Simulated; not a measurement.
**Second-order optical response of AlN**

Aim: the second-order susceptibility of AlN, which has no centre of inversion. The cell comes from an older database entry, whose edges can differ from later determinations, mostly by under a per cent.

Program: an electronic-structure code. Level of theory: DFT, PBE, plane-wave PAW, default files, scalar-relativistic, independent-particle optical response without local fields. Results are calculated unless marked as measured.

The database entry behind the starting cell differs from later determinations by our own check (inner coordinate u about 0.002 short), so it need not match the best structure at ambient conditions.

## Step 1: The structure

It takes space group P6_3mc (No. 186, hexagonal). The conventional cell has a = 3.113 Å, b = 3.113 Å, c = 4.981 Å, α = 90.00°, β = 90.00°, γ = 120.00°. Al has 4 N at 1.89 Å nearest. N has 4 Al at 1.89 Å nearest. Farther neighbours and most contacts between anions are not listed.

## Step 2: Ground state and bands

First the ground state: is it a metal or has it a gap?

This step: DFT, PBE, plane-wave PAW, default files, scalar-relativistic, ground state.

File input.yaml:

```yaml
crystal:
  lattice:
    - [3.113, 0.0, 0.0]
    - [-1.5565, 2.695937082, 0.0]
    - [0.0, 0.0, 4.981]
  atoms:
    - { symbol: Al, position: [0.6666666667, 0.3333333333, 0.5] }
    - { symbol: Al, position: [0.3333333333, 0.6666666667, 0.0] }
    - { symbol: "N", position: [0.6666666667, 0.3333333333, 0.88] }
    - { symbol: "N", position: [0.3333333333, 0.6666666667, 0.38] }
kpoints:
  mp_grid: { grid: [8, 8, 5] }
  band_path:
    path:
      - [[0.0, 0.0, 0.0], [0.5, 0.0, 0.0], [0.33333333, 0.33333333, 0.0], [0.0, 0.0, 0.0], [0.0, 0.0, 0.5], [0.5, 0.0, 0.5], [0.33333333, 0.33333333, 0.5], [0.0, 0.0, 0.5]]
      - [[0.5, 0.0, 0.5], [0.5, 0.0, 0.0]]
      - [[0.33333333, 0.33333333, 0.0], [0.33333333, 0.33333333, 0.5]]
    npoints: 6
scf:
  occupations: { method: fermi_dirac, width: 0.05 }
  n_extra_bands: 8
hamiltonian:
  xc: pbe
  pseudopotentials: { kind: paw }
output:
  forces: true
  stress: true
  populations: true
  write_bands: true
  write_density: true
  write_potential: true
  elf: true
  volumetric_format: npy
```

Launch:

```
> dft run input.yaml --threads 4 --pin off --max-ram 8192MiB --backend cpu --events-out ev --progress --plain --runs-dir out
```

Numbers of over 12 decimals in the logs are rounded to 6 here.

Log:

```text
[...]
Crystal: 4 atoms, lattice volume = 41.803 Å³
Basis set: ecut = 420 eV, 809 PW (Γ), exchange–correlation on 48×48×72 points (8 copies of the dense FFT grid, shifted against one another)
Bands: 16, of which v1, the nominal top of the filled ones, is band 8 counted from 1 (7 counted from 0)
[...]
Space group: P63mc (ITA 186), of the structure as read, at distance tolerance 3.5e-5 Å
k-points: 30 of 320 (time reversal used)
[...]
preconditioner: auto → none  [insulator: Δε(μ)=4.209 eV  Ē_g=15.377 eV  σ=0.050 eV  W_gap=1.00  n_scr=2 (ndim 8)  ℏωp=23.0 eV  f_vac=0.000  D(μ)=0.00/eV (n_scr^D=0)  ε∞_Penn≈3.2]
[...]
SCF 1 converged in 6 iterations: F = -1848.497550 eV  dr2 = 9.11e-12
[...]
SCF converged after 6 iterations
Free energy (F): -1848.497550 eV
[...]
Fermi energy:    9.245801 eV
[...]
```

The job ended after 0.77 s (4 threads of Intel Xeon Platinum 8375C at 2.90GHz (Ice Lake), shared host; peak memory 0.57 GiB; 2.5 s of CPU time).

This step gave:

* free energy: -1848.4975 eV
* Fermi energy: 9.246 eV
* gap by band count: 4.213 eV
* electrons: 16
* symmetry operations: 12
* pressure: 3.722 GPa
* gap on the k-mesh: 4.213 eV
* volume: 41.80 Å³
* gap on the path: 4.213 eV
* least direct gap on the path: 4.213 eV

There is a gap, 4.21 eV on the path. The cell is left with a pressure of 3.7 GPa and forces up to 0.13 eV/Å, as it stands unrelaxed at this level.

## Step 3: Spectrum

With the density converged, the vertical transitions are summed over the zone.

This step: DFT, PBE, plane-wave PAW, default files, scalar-relativistic, independent-particle optical response without local fields.

input.yaml, the sections that differ from step 2:

```yaml
kpoints:
  mp_grid: { grid: [8, 8, 5] }
scf:
  occupations: { method: fixed }
output:
  optics:
    e_range: [0, 20]
    de: 0.05
    sigma: 0.1
    nscf_kmesh: { grid: [9, 9, 5] }
    bands: { spectra_wanted_up_to: 20 }
# crystal, hamiltonian: as in step 2
```

Log:

```text
[...]
Crystal: 4 atoms, lattice volume = 41.803 Å³
Basis set: ecut = 420 eV, 809 PW (Γ)
Bands: 12, of which v1, the nominal top of the filled ones, is band 8 counted from 1 (7 counted from 0)
Symmetry: 12 space group operations
[...]
k-points: 30 of 320 (time reversal used)
[...]
SCF iter   1: F=—  HF=-1848.497351 eV  |F-HF|=—  |Δ(HF+E_count)|=         —  Δρ=8.31e-4  dr2=1.41e-4  ethr=1.77e-3  ⟨swp⟩=5.0  Hψ=1993  notcnv=0  defer=53
[...]
SCF iter   7: F=-1848.497750 eV  HF=-1848.497750 eV  |F-HF|=4.55e-13  |Δ(HF+E_count)|=  2.61e-11  Δρ=5.41e-8  dr2=7.17e-13  ethr=1.00e-12  ⟨swp⟩=3.4  Hψ=1330  notcnv=0
SCF 1 converged in 7 iterations: F = -1848.497750 eV  dr2 = 7.17e-13
[...]
NSCF: frozen V_eff on 36 k-points
[...]
output.optics: what the bands over the 30 summed would add to eps1, eps2 and the energy-loss function is held between a lower and an upper bound (9 Lanczos steps). eps1, eps2 and their loss function (loss_summed_bands) are given on every row as the summed bands alone make them. Along an axis, on a row where the two bounds hold the loss function to about 1 % of the greater of itself and 0.5 % of |1/eps|, its cell (loss_completed) is given, with the completed eps1 and eps2 that it is formed of (a cell that is left empty reads nan in the table and null in the record). The two bounds hold it so along every axis on all 401 rows up to 20.000 eV. [rest of the remark cut]
SCF converged after 7 iterations
Free energy (F): -1848.497750 eV
[...]
Internal energy: -1848.497750 eV  (E = F + TS)
E sigma→0 (E₀):  -1848.497750 eV
Fermi energy:    7.119498 eV
[...]
--- Band table (eV; the first three rows and the last of 30) ---
  k-point 0: bands = [... 4 lower, 6.2906, 6.9399, 6.9399, 7.1195, 11.3324, 13.7884, 17.7301, 18.2932]
  k-point 1: bands = [... 4 lower, 6.3493, 6.3493, 6.8744, 6.8744, 12.0017, 13.8769, 17.4953, 18.2558]
  k-point 2: bands = [... 4 lower, 6.5062, 6.5062, 6.7067, 6.7067, 13.1399, 13.8473, 17.2791, 17.9078]
  k-point 29: bands = [... 4 lower, 3.3945, 3.9905, 6.0589, 6.3090, 13.6156, 14.4321, 15.5065, 15.7888]
```

Wall time 11 s (4 threads); peak memory 0.81 GiB; 41 s of CPU time.

Numbers from this step:

| Quantity | Value |
| --- | --- |
| electronic dielectric constant ε∞, mean over x, y and z (by symmetry where fewer were run) | 4.651 |
| absorption onset, first axis (α over 10⁴ cm⁻¹, or the direct gap if that lies higher) | 4.380 eV |
| main peak of Im epsilon, first axis | 7.958 eV |
| least direct gap on the mesh | 4.213 eV |
| bands summed | 30 |
| spectra valid up to | 29.34 eV |
| program's estimate of the k-sum error in Im epsilon | 0.05 % |
| electrons in the f-sum | 12.31 |

The Im ε has structure finer than the step of the table below, so its rows give means over 0.5 eV, whole bins alone (the curve runs from 0 to 20 eV). Peaks (eV: height): E ∥ x or y 7.95: 10.0, 10.80: 7.47, 11.80: 6.01; E ∥ z 6.70: 10.2, 7.50: 10.1, 9.90: 7.65, 10.60: 6.34, 11.80: 7.90.

The Im ε by photon energy; means over each step:

```csv
photon energy (eV),E ∥ x or y,E ∥ z
3.5,0,0
4.0,4.1e-4,0.0239
4.5,0.326,0.537
5.0,0.800,0.895
5.5,1.04,1.14
6.0,2.07,3.27
6.5,4.50,8.67
7.0,6.73,9.27
7.5,8.52,9.07
8.0,9.20,5.14
8.5,6.40,3.62
9.0,5.77,4.03
9.5,4.04,6.34
10.0,4.55,6.41
10.5,5.29,5.43
11.0,5.89,4.17
11.5,4.85,4.99
12.0,5.52,6.37
12.5,5.41,4.84
13.0,4.69,4.25
13.5,3.52,2.98
14.0,2.95,2.48
14.5,2.43,2.30
15.0,1.74,1.97
15.5,1.38,1.49
16.0,1.19,1.19
16.5,1.03,0.992
17.0,0.945,0.931
17.5,0.612,0.650
18.0,0.460,0.438
18.5,0.440,0.397
19.0,0.411,0.432
19.5,0.370,0.423
```

## Step 4: Second-order susceptibility

Perturbation theory gives the static χ(2) as a third derivative of the energy, with local fields and without empty bands; it vanishes with a centre of inversion.

This step: DFT, PBE, plane-wave PAW, default files, scalar-relativistic, static second-order response by perturbation theory.

input.yaml: that of step 3 with these lines changed.

```diff
@@ -17,8 +17,3 @@
   pseudopotentials: { kind: paw }
-output:
-  optics:
-    e_range: [0, 20]
-    de: 0.05
-    sigma: 0.1
-    nscf_kmesh: { grid: [9, 9, 5] }
-    bands: { spectra_wanted_up_to: 20 }
+dielectric:
+  raman: true
```

Log:

```text
[...]
Crystal: 4 atoms, lattice volume = 41.803 Å³
Basis set: ecut = 420 eV, 809 PW (Γ), exchange–correlation on 48×48×72 points (8 copies of the dense FFT grid, shifted against one another)
Bands: 12, of which v1, the nominal top of the filled ones, is band 8 counted from 1 (7 counted from 0)
[...]
k-points: 93 of 320 (irreducible under 2 space group operations, time reversal used)
[...]
SCF 1 converged in 6 iterations: F = -1848.497550 eV  dr2 = 2.21e-11
[...]
DFPT response loops at Γ: preconditioner auto → none (the input reference at scf.mixing.eps_inf says where Resta's filter doesn't serve); β = 0.50; Broyden in place of MSR1
[...]
Bands: 9, of which v1, the nominal top of the filled ones, is band 8 counted from 1 (7 counted from 0)
k-points: 224 of 1568 (irreducible under 4 space group operations, time reversal used)
[...]
SCF 1 converged in 5 iterations: F = -1848.499690 eV  dr2 = 7.24e-12
[...]
SCF converged after 6 iterations
Free energy (F): -1848.497550 eV
[...]
Fermi energy:    7.119595 eV
[...]
ε∞ (high-frequency dielectric tensor):
[...]
solved inside a basis spanned on kpoints, on 14×14×8 k-points: ε∞ is read to err by 1.5e-2, Z* by 1.1e-2 e (field_mesh: kpoints solves on kpoints); Z* is corrected for what the basis lacks
[...]
```

Elapsed: 74 s, on 4 threads; peak memory 1.8 GiB.

Numbers from this step:

| Property | Result |
| --- | --- |
| largest chi(2) component at low energy | 8.084 pm/V |

Static second-order susceptibility; symmetry ties some of these components together. Chi2, by row:

```csv
component,χ(2) (pm/V),d (pm/V)
xxz,-0.1,-0.05
yyz,-0.1,-0.05
zzz,-8.08,-4.04
```

## Step 5: Summary of results

- gap on the path: 4.21 eV
- least direct gap on the path: 4.21 eV
- electronic dielectric constant ε∞, mean over x, y and z (by symmetry where fewer were run) (independent particles): 4.65
- absorption onset, first axis (α over 10⁴ cm⁻¹, or the direct gap if that lies higher): 4.38 eV
- main peak of Im epsilon, first axis: 7.96 eV
- largest chi(2) component at low energy (second-order susceptibility): 8.08 pm/V

The largest component at low energy is 8.08 pm/V. In the base spectrum excitons and phonon-assisted transitions are missing, and so are local fields; PBE gaps are as a rule too small, which pulls the onset down and ε∞ up. In the base run ε includes the program's bounded estimate of what the bands above those summed add.

[Logs are printed without paths, hosts, clocks, repeated set-up lines and the standing remarks that a program may print on its own settings, such as how far it seeks lower states.]

[Hosts, paths, dates, database ids (printed as entryN), source tags and the programs' standing remarks are cut or masked in the printed files.]
